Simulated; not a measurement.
# A Hubbard U under G0W0: InGa2N3 (Cmc2_1)

Aim: G0W0 for InGa2N3 (Cmc2_1) as the U on In d of the start is raised.

Calculated with an electronic-structure code; G0W0 on a series of starts, plane waves, PAW.

## 1. The structure

Symmetry: Cmc2_1, No. 36, orthorhombic system. The conventional cell has a = 10.009 Å, b = 5.773 Å, c = 5.390 Å, α = 90.00°, β = 90.00°, γ = 90.00°. Nearest to In lie 4 N at 2.18 to 2.19 Å. Nearest to Ga lie 4 N at 1.97 to 1.98 Å. N has 3 Ga at 1.97 to 1.98 Å and 1 In at 2.18 Å nearest. Nearest to N lie 2 Ga at 1.97 Å and 2 In at 2.18 to 2.19 Å. Farther neighbours and most contacts between anions are not listed.

As a file:

```
In Ga N
1.0
     5.00434   -2.88652    0.00000
     5.00434    2.88652    0.00000
     0.00000    0.00000    5.39030
In Ga N
2 4 6
Direct
  0.32527 0.67473 0.98970
  0.67473 0.32527 0.48970
  0.00709 0.33385 0.99257
  0.66615 0.99291 0.99257
  0.99291 0.66615 0.49257
  0.33385 0.00709 0.49257
  0.02683 0.33368 0.35888
  0.66632 0.97318 0.35888
  0.97318 0.66632 0.85888
  0.33368 0.02683 0.85888
  0.30745 0.69256 0.39539
  0.69256 0.30745 0.89539
```

The cell and positions are those that the Materials Project relaxed with its own functionals (PBE, PBE+U or r2SCAN), kept fixed.

## 2. Start PBE

G0W0 replaces the xc potential by the self-energy, built once from these orbitals. Only a window of levels is corrected, while the sums run over the empty bands that the input names. This step takes PAW set soft_1 files.

This step: G0W0 on PBE, plane waves, PAW; PAW set soft_1.

File input.yaml:

```yaml
crystal:
  lattice:
    - [5.0043409607, -2.8865205108, 0.0]
    - [5.0043409607, 2.8865205108, 0.0]
    - [0.0, 0.0, 5.390303]
  atoms:
    - { symbol: In, position: [0.325265, 0.674735, 0.989696] }
    - { symbol: In, position: [0.674735, 0.325265, 0.489696] }
    - { symbol: Ga, position: [0.007088, 0.333852, 0.992575] }
    - { symbol: Ga, position: [0.666148, 0.992912, 0.992575] }
    - { symbol: Ga, position: [0.992912, 0.666148, 0.492575] }
    - { symbol: Ga, position: [0.333852, 0.007088, 0.492575] }
    - { symbol: "N", position: [0.026825, 0.333679, 0.358883] }
    - { symbol: "N", position: [0.666321, 0.973175, 0.358883] }
    - { symbol: "N", position: [0.973175, 0.666321, 0.858883] }
    - { symbol: "N", position: [0.333679, 0.026825, 0.858883] }
    - { symbol: "N", position: [0.307445, 0.692555, 0.395389] }
    - { symbol: "N", position: [0.692555, 0.307445, 0.895389] }
kpoints:
  mp_grid: { grid: [3, 3, 2] }
hamiltonian:
  xc: pbe
  pseudopotentials: { kind: paw, paw: { folder: soft_1 } }
scf:
  occupations: { method: fixed }
gw:
  n_empty_bands: 649
  ecut_chi: 150.0
  qp_bands: [v4, c4]
  qp_kpoints: band_edges
  screening: { model: contour_deformation }
```

Started as:

```
$ dft run input.yaml --threads 2 --pin off --max-ram 92160MiB --backend cuda --events-out ev --progress --plain --runs-dir out --devices 1 --max-vram 13GiB
```

Numbers of over 12 decimals in the logs are rounded to 6 here.

The program printed:

```text
GPUs: using 1 of 1 available (devices: 1).
Engine: dft, x86_64-unknown-linux-gnu
Pseudopotentials: kind: paw
Pseudopotential: In, paw, valence charge 13, recommended cutoff 420 eV (normal), soft_1/In.paw
Pseudopotential: Ga, paw, valence charge 13, recommended cutoff 420 eV (normal), soft_1/Ga.paw
Pseudopotential: N, paw, valence charge 5, recommended cutoff 420 eV (normal), soft_1/N.paw
Functional definition: PBE
  parameter kappa = 0.804
  parameter beta = 0.066725
  exchange = pbe_x(kappa = kappa, mu = beta*pi^2/3)
  correlation = pbe_c(beta = beta)
device memory: the entry about to start is reckoned to put 2.4 GiB on a device that reports 39.7 GiB free (of which the cap on the GPU budget leaves the run 13.0 GiB)
GPU FFT provider: cuFFT
GPU libraries: cuBLAS 13.8.2, cuFFT 12.4.0, cuSOLVER 12.3.4
Crystal: 12 atoms, lattice volume = 155.727 Å³
Basis set: ecut = 420 eV, 3007 PW (Γ)
Bands: 66, of which v1, the nominal top of the filled ones, is band 54 counted from 1 (53 counted from 0)
Symmetry: 4 space group operations
Space group: Cmc21 (ITA 36), of the structure as read, at distance tolerance 5.4e-5 Å
k-points: 8 of 18
Non-local potential: In, projectors of the file, l = 0: 2, l = 1: 2, l = 2: 2, l = 3: 1
Non-local potential: Ga, projectors of the file, l = 0: 2, l = 1: 2, l = 2: 3, l = 3: 1
Non-local potential: N, projectors of the file, l = 0: 2, l = 1: 2, l = 2: 1
PAW form: soft (Blöchl's): semilocal exchange-correlation on the pseudo side does not see the compensation charge
PAW one-centre angular grid: In, 590 points (default); XC on 64 Gauss nodes
PAW one-centre angular grid: Ga, 590 points (default); XC on 64 Gauss nodes
PAW one-centre angular grid: N, 110 points (default); XC on 64 Gauss nodes
Initial density: superposition of atomic densities (chi_scale 0.1, normalization cell, long waves kept (reshape's long-wave potential 0.03 eV rms))
Initial wavefunctions: pseudopotential atomic-orbital guess
GPU buffer pool allocated for 64000 grid points (all kernels)
GPU transforms: local potential and band sums: pruned to the plane-wave sphere, on 40×40×40
Functional: x = pbe(κ = 0.804, μ = 0.219515), c = pbe(β = 0.066725)
SCF iter   1: F=—  HF=-28638.483686 eV  |F-HF|=—  |Δ(HF+E_count)|=         —  Δρ=9.45e-2  dr2=1.39e1  ethr=3.10e-3  ⟨swp⟩=4.9  Hψ=1521  notcnv=0  defer=75
preconditioner: auto → Resta (q_TF=auto, 2.567 Å⁻¹)  ε∞=4.7  [insulator: Δε(μ)=1.695 eV  Ē_g=15.969 eV  n_scr=46 (ndim 8)  ℏωp=30.9 eV  f_vac=0.000  ε∞_Penn≈4.7]
SCF iter   2: F=—  HF=-28635.132453 eV  |F-HF|=—  |Δ(HF+E_count)|=    3.35e0  Δρ=4.08e-2  dr2=1.40e0  ethr=3.10e-3  ⟨swp⟩=2.6  Hψ=1098  notcnv=0  defer=70
SCF iter   3: F=—  HF=-28634.927731 eV  |F-HF|=—  |Δ(HF+E_count)|=   2.05e-1  Δρ=1.71e-2  dr2=3.46e-1  ethr=1.30e-3  ⟨swp⟩=2.0  Hψ=501  notcnv=0  defer=80
SCF iter   4: F=—  HF=-28634.885206 eV  |F-HF|=—  |Δ(HF+E_count)|=   4.25e-2  Δρ=2.87e-3  dr2=1.64e-2  ethr=3.21e-4  ⟨swp⟩=2.9  Hψ=893  notcnv=0  defer=80
SCF iter   5: F=—  HF=-28634.884698 eV  |F-HF|=—  |Δ(HF+E_count)|=   5.08e-4  Δρ=2.33e-3  dr2=5.60e-3  ethr=1.51e-5  ⟨swp⟩=2.0  Hψ=931  notcnv=0  defer=80
SCF iter   6: F=—  HF=-28634.888003 eV  |F-HF|=—  |Δ(HF+E_count)|=   3.31e-3  Δρ=8.69e-4  dr2=9.43e-4  ethr=5.19e-6  ⟨swp⟩=2.0  Hψ=885  notcnv=0  defer=80
SCF iter   7: F=—  HF=-28634.888551 eV  |F-HF|=—  |Δ(HF+E_count)|=   5.48e-4  Δρ=1.77e-4  dr2=5.49e-5  ethr=8.73e-7  ⟨swp⟩=2.0  Hψ=887  notcnv=0  defer=80
SCF iter   8: F=—  HF=-28634.888633 eV  |F-HF|=—  |Δ(HF+E_count)|=   8.13e-5  Δρ=5.36e-5  dr2=4.83e-6  ethr=5.09e-8  ⟨swp⟩=2.0  Hψ=960  notcnv=0  defer=55
SCF iter   9: F=—  HF=-28634.888639 eV  |F-HF|=—  |Δ(HF+E_count)|=   5.97e-6  Δρ=5.66e-5  dr2=5.65e-6  ethr=4.47e-9  ⟨swp⟩=2.0  Hψ=917  notcnv=0  defer=66
SCF iter  10: F=-28634.888638 eV  HF=-28634.888638 eV  |F-HF|=3.16e-8  |Δ(HF+E_count)|=   9.26e-7  Δρ=5.15e-6  dr2=3.14e-8  ethr=9.26e-11  ⟨swp⟩=9.8  Hψ=2327  notcnv=0
[...]
NSCF: frozen V_eff on 1 k-points
device memory: the entry about to start is reckoned to put 0.9 GiB on a device that reports 29.1 GiB free (of which the cap on the GPU budget leaves the run 13.0 GiB)
NSCF: frozen V_eff on 1 k-points
SCF converged after 10 iterations
Free energy (F): -28634.888638 eV
Harris-Foulkes:  -28634.888638 eV  (|F-HF|=3.16e-8)
Internal energy: -28634.888638 eV  (E = F + TS)
E sigma→0 (E₀):  -28634.888638 eV
Fermi energy:    9.377044 eV
--- Per-component energies (eV) ---
  E_band       = -45.416038
  E_kinetic    = 1651.354633
  E_local      = -8239.603065  (includes V_loc(G=0)·N_el)
  E_nonlocal   = 508.374867
  E_hartree    = 4614.170894
  E_xc         = -889.452196
  E_vxc        = -847.622724  (∫ρ·V_xc dr)
  E_paw        = -17177.851042  (= ΣΔE_a)
  E_vpaw       = -2346.274100  (= ΣTr[D̂ρ^β])
  E_aug_tail   = 0.004690  (compensation charges beyond the density's cutoff)
  E_ewald      = -9101.887418
  E_smearing   = -0.000000  (= −TS)
  E_closure    = -0.000000  (closes the sum)
  Σ components = -28634.888638   (vs F -28634.888638, Δ=0.00e0)
--- Band table (eV; the first three rows and the last of 8) ---
  k-point 0: bands = [... 50 lower, 8.4872, 9.3408, 9.3751, 9.3770, 10.2694, 12.8015, 14.5694, 14.6026, ... 8 higher]
  k-point 1: bands = [... 50 lower, 8.9027, 8.9027, 8.9157, 8.9157, 12.6564, 12.6564, 15.0633, 15.0633, ... 8 higher]
  k-point 2: bands = [... 50 lower, 8.0229, 8.2184, 8.9761, 9.0044, 12.1587, 13.7920, 14.5680, 14.8458, ... 8 higher]
  k-point 7: bands = [... 50 lower, 8.0856, 8.0856, 8.1471, 8.1471, 13.3359, 13.3359, 13.8981, 13.8981, ... 8 higher]
--- G₀W₀: contour deformation, 7 samples at zero and on the imaginary axis and 1 off it, 18 q-points, 649 empty bands' worth ---
  eigenvalues of the whole cell's RPA ε∞ on this k-mesh (on a slab, of 1 + 4πα/V) = 16.7810, 16.8192, 16.9269; static W/v taken at q = 0 is 0.059423
  bands read: the sum over 703 bands ends inside a degenerate multiplet in 4 slots, whose members it reads at an even weight; the widest, k=1: bands 703 to 704 (counted from 1) at 1/2 each
  gw.qp_kpoints: band_edges: 7 of 8 stored k-points solved, in 1 pass; an edge of the gap read off the rows below is read off those points alone
    valence top: of the k-points left out ik 5 came nearest to being solved in a further pass, in band 53 (counted from 1, as in the quasiparticle table): it holds the edge there only if its correction is more favourable than any solved in that band by at least 0.928 eV; those differ by 0.093 eV
    conduction bottom: of the k-points left out ik 5 came nearest to being solved in a further pass, in band 57 (counted from 1, as in the quasiparticle table): it holds the edge there only if its correction is more favourable than any solved in that band by at least 3.422 eV; those differ by 0.436 eV
    ik  band        ε_KS         Σx   Σc(E_QP)       V_xc       Z   E_QP_lin       E_QP  E_QP is
     0    51      8.4872   -22.1823     3.2338   -18.4766  0.7063     7.9987     8.0153  root
     0    52      9.3408   -23.0425     3.1276   -19.5084  0.7076     8.9230     8.9344  root
     0    53      9.3751   -23.1400     2.9924   -19.7591  0.7093     8.9765     8.9867  root
     0    54      9.3770   -23.0995     2.9834   -19.7266  0.7095     8.9774     8.9876  root
     0    55     10.2694   -11.5161    -3.5715   -15.3358  0.7428    10.5211    10.5175  root
     0    56     12.8015   -10.1533    -4.5093   -15.0059  0.7487    13.1525    13.1447  root
     0    57     14.5694    -7.1670    -4.3819   -11.5758  0.7567    14.5964    14.5964  root
     0    58     14.6026    -7.3519    -4.4154   -11.8221  0.7548    14.6576    14.6574  root
     1    51      8.9027   -22.6804     3.1511   -19.0905  0.7079     8.4501     8.4639  root
     1    52      8.9027   -22.6804     3.1511   -19.0905  0.7079     8.4501     8.4639  root
     1    53      8.9157   -22.6412     3.1443   -19.0595  0.7079     8.4648     8.4784  root
     1    54      8.9157   -22.6412     3.1443   -19.0595  0.7079     8.4648     8.4784  root
     1    55     12.6564   -11.1289    -4.2090   -15.7101  0.7353    13.0377    13.0285  root
     1    56     12.6564   -11.1289    -4.2090   -15.7101  0.7353    13.0377    13.0285  root
[...]
7    54      8.1471   -21.4092     3.2533   -17.6742  0.7021     7.6477     7.6654  root
     7    55     13.3359    -9.5091    -4.4231   -14.1978  0.7425    13.6060    13.6015  root
     7    56     13.3359    -9.5091    -4.4231   -14.1978  0.7425    13.6060    13.6015  root
     7    57     13.8981    -8.8555    -4.4716   -13.5672  0.7467    14.1417    14.1382  root
     7    58     13.8981    -8.8555    -4.4716   -13.5672  0.7467    14.1417    14.1382  root
```

Elapsed: 37 s, on 1 × NVIDIA H100 80GB HBM3 (shared by 6 runs) with 2 threads of AMD EPYC 7R13 (Zen 3), shared host; peak memory 2 GiB.

Numbers from this step:

```yaml
bands_summed: 703
rpa_eps_infinity_on_this_mesh_eigenvalues: 16.78, 16.82, 16.93
plane_waves_in_the_screening_matrix: 647
q_points_in_the_mesh: 18
g0w0_gap_on_the_mesh: 1.530 eV
k_of_the_valence_top: 0, 0, 0
k_of_the_conduction_bottom: 0, 0, 0
starting_gap_on_the_mesh: 0.8923 eV
z_at_the_valence_top: 0.7095
z_at_the_conduction_bottom: 0.7428
least_direct_g0w0_gap_on_the_computed_points: 1.530 eV
```

The gap on the mesh goes from 0.89 eV to 1.53 eV, a correction of +0.64 eV. Between the two edge states, bare exchange in place of the xc potential would open the gap by 7.19 eV, and correlation takes back 6.55 eV.

## 3. Start PBE+U(In-d,1)

A Hubbard term shifts the chosen shell in the start, and with it the screening and the orbitals.

This step: G0W0 on PBE+U, plane waves, PAW; PAW set soft_1.

Changes to input.yaml since step 2:

```diff
@@ -22,2 +22,5 @@
   xc: pbe
+  hubbard:
+    projectors: ortho-atomic
+    sites: [{ species: In, l: d, u_eff: 1.0 }]
   pseudopotentials: { kind: paw, paw: { folder: soft_1 } }
```

The program printed:

```text
GPUs: using 1 of 1 available (devices: 1).
[...]
GPU FFT provider: cuFFT
GPU libraries: cuBLAS 13.8.2, cuFFT 12.4.0, cuSOLVER 12.3.4
Crystal: 12 atoms, lattice volume = 155.727 Å³
Basis set: ecut = 420 eV, 3007 PW (Γ)
Bands: 66, of which v1, the nominal top of the filled ones, is band 54 counted from 1 (53 counted from 0)
[... 1 set-up line left out ...]
[...]
k-points: 8 of 18
[...]
GPU buffer pool allocated for 64000 grid points (all kernels)
[...]
SCF iter   1: F=—  HF=-28638.476127 eV  |F-HF|=—  |Δ(HF+E_count)|=         —  Δρ=9.46e-2  dr2=1.40e1  ethr=3.10e-3  ⟨swp⟩=4.9  Hψ=1521  notcnv=0  defer=75
[...]
SCF iter  10: F=-28634.864519 eV  HF=-28634.864519 eV  |F-HF|=1.46e-11  |Δ(HF+E_count)|=   9.91e-8  Δρ=7.06e-6  dr2=7.77e-8  ethr=9.26e-11  ⟨swp⟩=9.6  Hψ=2150  notcnv=0
SCF 1 converged in 10 iterations: F = -28634.864519 eV  dr2 = 7.77e-8
[...]
Occupation matrices written to <dir>
[...]
0    51      8.4828   -22.1611     3.2310   -18.4614  0.7064     7.9978     8.0140  root
     0    52      9.3373   -23.0270     3.1253   -19.4974  0.7078     8.9218     8.9330  root
     0    53      9.3708   -23.1192     2.9895   -19.7442  0.7095     8.9755     8.9854  root
     0    54      9.3728   -23.0806     2.9808   -19.7132  0.7097     8.9763     8.9862  root
     0    55     10.2701   -11.5132    -3.5712   -15.3339  0.7431    10.5233    10.5197  root
     0    56     12.8023   -10.1479    -4.5081   -15.0013  0.7491    13.1555    13.1476  root
     0    57     14.5688    -7.1560    -4.3819   -11.5666  0.7570    14.5976    14.5975  root
     0    58     14.6017    -7.3372    -4.4157   -11.8096  0.7551    14.6585    14.6583  root
[...]
7    55     13.3366    -9.4992    -4.4220   -14.1885  0.7428    13.6084    13.6039  root
     7    56     13.3366    -9.4992    -4.4220   -14.1885  0.7428    13.6084    13.6039  root
     7    57     13.8976    -8.8476    -4.4713   -13.5606  0.7470    14.1430    14.1394  root
     7    58     13.8976    -8.8476    -4.4713   -13.5606  0.7470    14.1430    14.1394  root
[key lines of the parts left out:]
SCF converged after 10 iterations
Free energy (F): -28634.864519 eV
Fermi energy:    9.372799 eV
```

Run time: 27 s. Hardware: 1 × NVIDIA H100 80GB HBM3 (shared by 6 runs) with 2 threads; peak memory 2 GiB; 34 s of CPU time.

This step gave:

```yaml
bands_summed: 703
rpa_eps_infinity_on_this_mesh_eigenvalues: 16.64, 16.65, 16.76
plane_waves_in_the_screening_matrix: 647
q_points_in_the_mesh: 18
g0w0_gap_on_the_mesh: 1.533 eV
k_of_the_valence_top: 0, 0, 0
k_of_the_conduction_bottom: 0, 0, 0
starting_gap_on_the_mesh: 0.8973 eV
z_at_the_valence_top: 0.7097
z_at_the_conduction_bottom: 0.7431
least_direct_g0w0_gap_on_the_computed_points: 1.533 eV
```

Against the run with 3×3×2 mesh, 649 empty bands, screening to 150 eV, PAW set soft_1 files on PBE, the gap moves by +0.004 eV.

## 4. Start PBE+U(In-d,6)

Changes to input.yaml since step 3:

```diff
@@ -24,3 +24,3 @@
     projectors: ortho-atomic
-    sites: [{ species: In, l: d, u_eff: 1.0 }]
+    sites: [{ species: In, l: d, u_eff: 6.0 }]
   pseudopotentials: { kind: paw, paw: { folder: soft_1 } }
```

The program printed:

```text
GPUs: using 1 of 1 available (devices: 1).
[...]
GPU FFT provider: cuFFT
GPU libraries: cuBLAS 13.8.2, cuFFT 12.4.0, cuSOLVER 12.3.4
Crystal: 12 atoms, lattice volume = 155.727 Å³
Basis set: ecut = 420 eV, 3007 PW (Γ)
Bands: 66, of which v1, the nominal top of the filled ones, is band 54 counted from 1 (53 counted from 0)
[... 1 set-up line left out ...]
[...]
k-points: 8 of 18
[...]
0    58     14.5974    -7.2741    -4.4167   -11.7552  0.7564    14.6620    14.6618  root
[...]
7    55     13.3393    -9.4572    -4.4167   -14.1486  0.7442    13.6186    13.6139  root
     7    56     13.3393    -9.4572    -4.4167   -14.1486  0.7442    13.6186    13.6139  root
     7    57     13.8957    -8.8142    -4.4694   -13.5322  0.7482    14.1480    14.1442  root
     7    58     13.8957    -8.8142    -4.4694   -13.5322  0.7482    14.1480    14.1442  root
[key lines of the parts left out:]
SCF converged after 10 iterations
Free energy (F): -28634.758272 eV
Fermi energy:    9.355435 eV
```

Run time: 28 s. Hardware: 1 × NVIDIA H100 80GB HBM3 (shared by 6 runs) with 2 threads; peak memory 2 GiB; 33 s of CPU time.

This step gave:

| Item | Value |
| --- | --- |
| bands summed | 703 |
| RPA ε∞ on this mesh (eigenvalues) | 15.99, 16.10, 16.10 |
| plane waves in the screening matrix | 647 |
| G0W0 gap on the mesh | 1.551 eV |
| k of the valence top | 0, 0, 0 |
| k of the conduction bottom | 0, 0, 0 |
| starting gap on the mesh | 0.9179 eV |
| least direct G0W0 gap on the computed points | 1.551 eV |

Against the run with 3×3×2 mesh, 649 empty bands, screening to 150 eV, PAW set soft_1 files on PBE+U(In-d,1), the gap moves by +0.018 eV, while the start moved by +0.02 eV.

## 5. Start PBE+U(In-d,8)

Changes to input.yaml since step 4:

```diff
@@ -24,3 +24,3 @@
     projectors: ortho-atomic
-    sites: [{ species: In, l: d, u_eff: 6.0 }]
+    sites: [{ species: In, l: d, u_eff: 8.0 }]
   pseudopotentials: { kind: paw, paw: { folder: soft_1 } }
```

The program printed:

```text
GPUs: using 1 of 1 available (devices: 1).
[...]
GPU FFT provider: cuFFT
GPU libraries: cuBLAS 13.8.2, cuFFT 12.4.0, cuSOLVER 12.3.4
Crystal: 12 atoms, lattice volume = 155.727 Å³
Basis set: ecut = 420 eV, 3007 PW (Γ)
Bands: 66, of which v1, the nominal top of the filled ones, is band 54 counted from 1 (53 counted from 0)
[... 1 set-up line left out ...]
[...]
k-points: 8 of 18
[...]
0    58     14.5959    -7.2531    -4.4169   -11.7368  0.7568    14.6629    14.6627  root
[...]
7    55     13.3402    -9.4433    -4.4146   -14.1351  0.7447    13.6221    13.6173  root
     7    56     13.3402    -9.4433    -4.4146   -14.1351  0.7447    13.6221    13.6173  root
     7    57     13.8950    -8.8033    -4.4687   -13.5227  0.7486    14.1495    14.1457  root
     7    58     13.8950    -8.8033    -4.4687   -13.5227  0.7486    14.1495    14.1457  root
[key lines of the parts left out:]
SCF converged after 11 iterations
Free energy (F): -28634.721437 eV
Fermi energy:    9.349853 eV
```

Elapsed: 30 s, on 1 × NVIDIA H100 80GB HBM3 (shared by 6 runs) with 2 threads; peak memory 2 GiB; 33 s of CPU time.

Numbers from this step:

```yaml
bands_summed: 703
rpa_eps_infinity_on_this_mesh_eigenvalues: 15.79, 15.90, 15.94
plane_waves_in_the_screening_matrix: 647
g0w0_gap_on_the_mesh: 1.558 eV
k_of_the_valence_top: 0, 0, 0
k_of_the_conduction_bottom: 0, 0, 0
starting_gap_on_the_mesh: 0.9246 eV
least_direct_g0w0_gap_on_the_computed_points: 1.558 eV
```

Against the run with 3×3×2 mesh, 649 empty bands, screening to 150 eV, PAW set soft_1 files on PBE+U(In-d,6), the gap moves by +0.007 eV.

## 6. The series

All with 3×3×2 mesh, 649 empty bands, screening to 150 eV, PAW set soft_1 files. Times are wall times on 1 × NVIDIA H100 80GB HBM3 (shared by 6 runs) with 2 threads of AMD EPYC 7R13 (Zen 3), shared host, good to a factor of about two.

```
U on In d (eV)  starting gap (eV)  G0W0 gap (eV)  shift (eV)  mean RPA ε∞  time
             0               0.89           1.53       +0.64        16.84  37 s
             1               0.90           1.53       +0.64        16.69  27 s
             6               0.92           1.55       +0.63        16.07  28 s
             8               0.92           1.56       +0.63        15.87  30 s
```

## 7. What came out

| Item | Value |
| --- | --- |
| PBE | start 0.89 eV, G0W0 1.53 eV |
| PBE+U(In-d,1) | start 0.90 eV, G0W0 1.53 eV |
| PBE+U(In-d,6) | start 0.92 eV, G0W0 1.55 eV |
| PBE+U(In-d,8) | start 0.92 eV, G0W0 1.56 eV |
| known limits | not at the basis limit; no spin-orbit coupling; coarse k mesh |

In words: From 0 to 8 eV the starting gap changes by +0.03 eV and the G0W0 gap by +0.03 eV, while the mean ε∞ goes from 16.84 to 15.87. The correction stays positive over the whole series, so no start here reproduces itself. Bands and cutoff are finite, so the gap is not at the basis limit. The miss can reach some tenths of an eV and take either sign; the mesh is an error of its own. The 3×3×2 mesh is coarse for this cell (its supercell is 11 Å along the shortest edge). The RPA ε∞ on it, from the PBE start, is 16.78, 16.82 and 16.93; such meshes misread the long-range screening, most where the gap is narrow. The many-body steps are scalar-relativistic: spin-orbit coupling is not in them.

[Paths, hosts, dates, memory and timing lines, banners, echoed tables and standing remarks are left out of the program output.]

[Logs are printed without paths, hosts, clocks, repeated set-up lines and the standing remarks that a program may print on its own settings, such as how far it seeks lower states.]

[Runs of the session that timed out or met a known fault of the program may be left out.]

[Cells called generated may have been cut or substituted from an entry of the Crystallography Open Database or the Materials Project.]

[Hosts, paths, dates, database ids (printed as entryN), source tags and the programs' standing remarks are cut or masked in the printed files.]
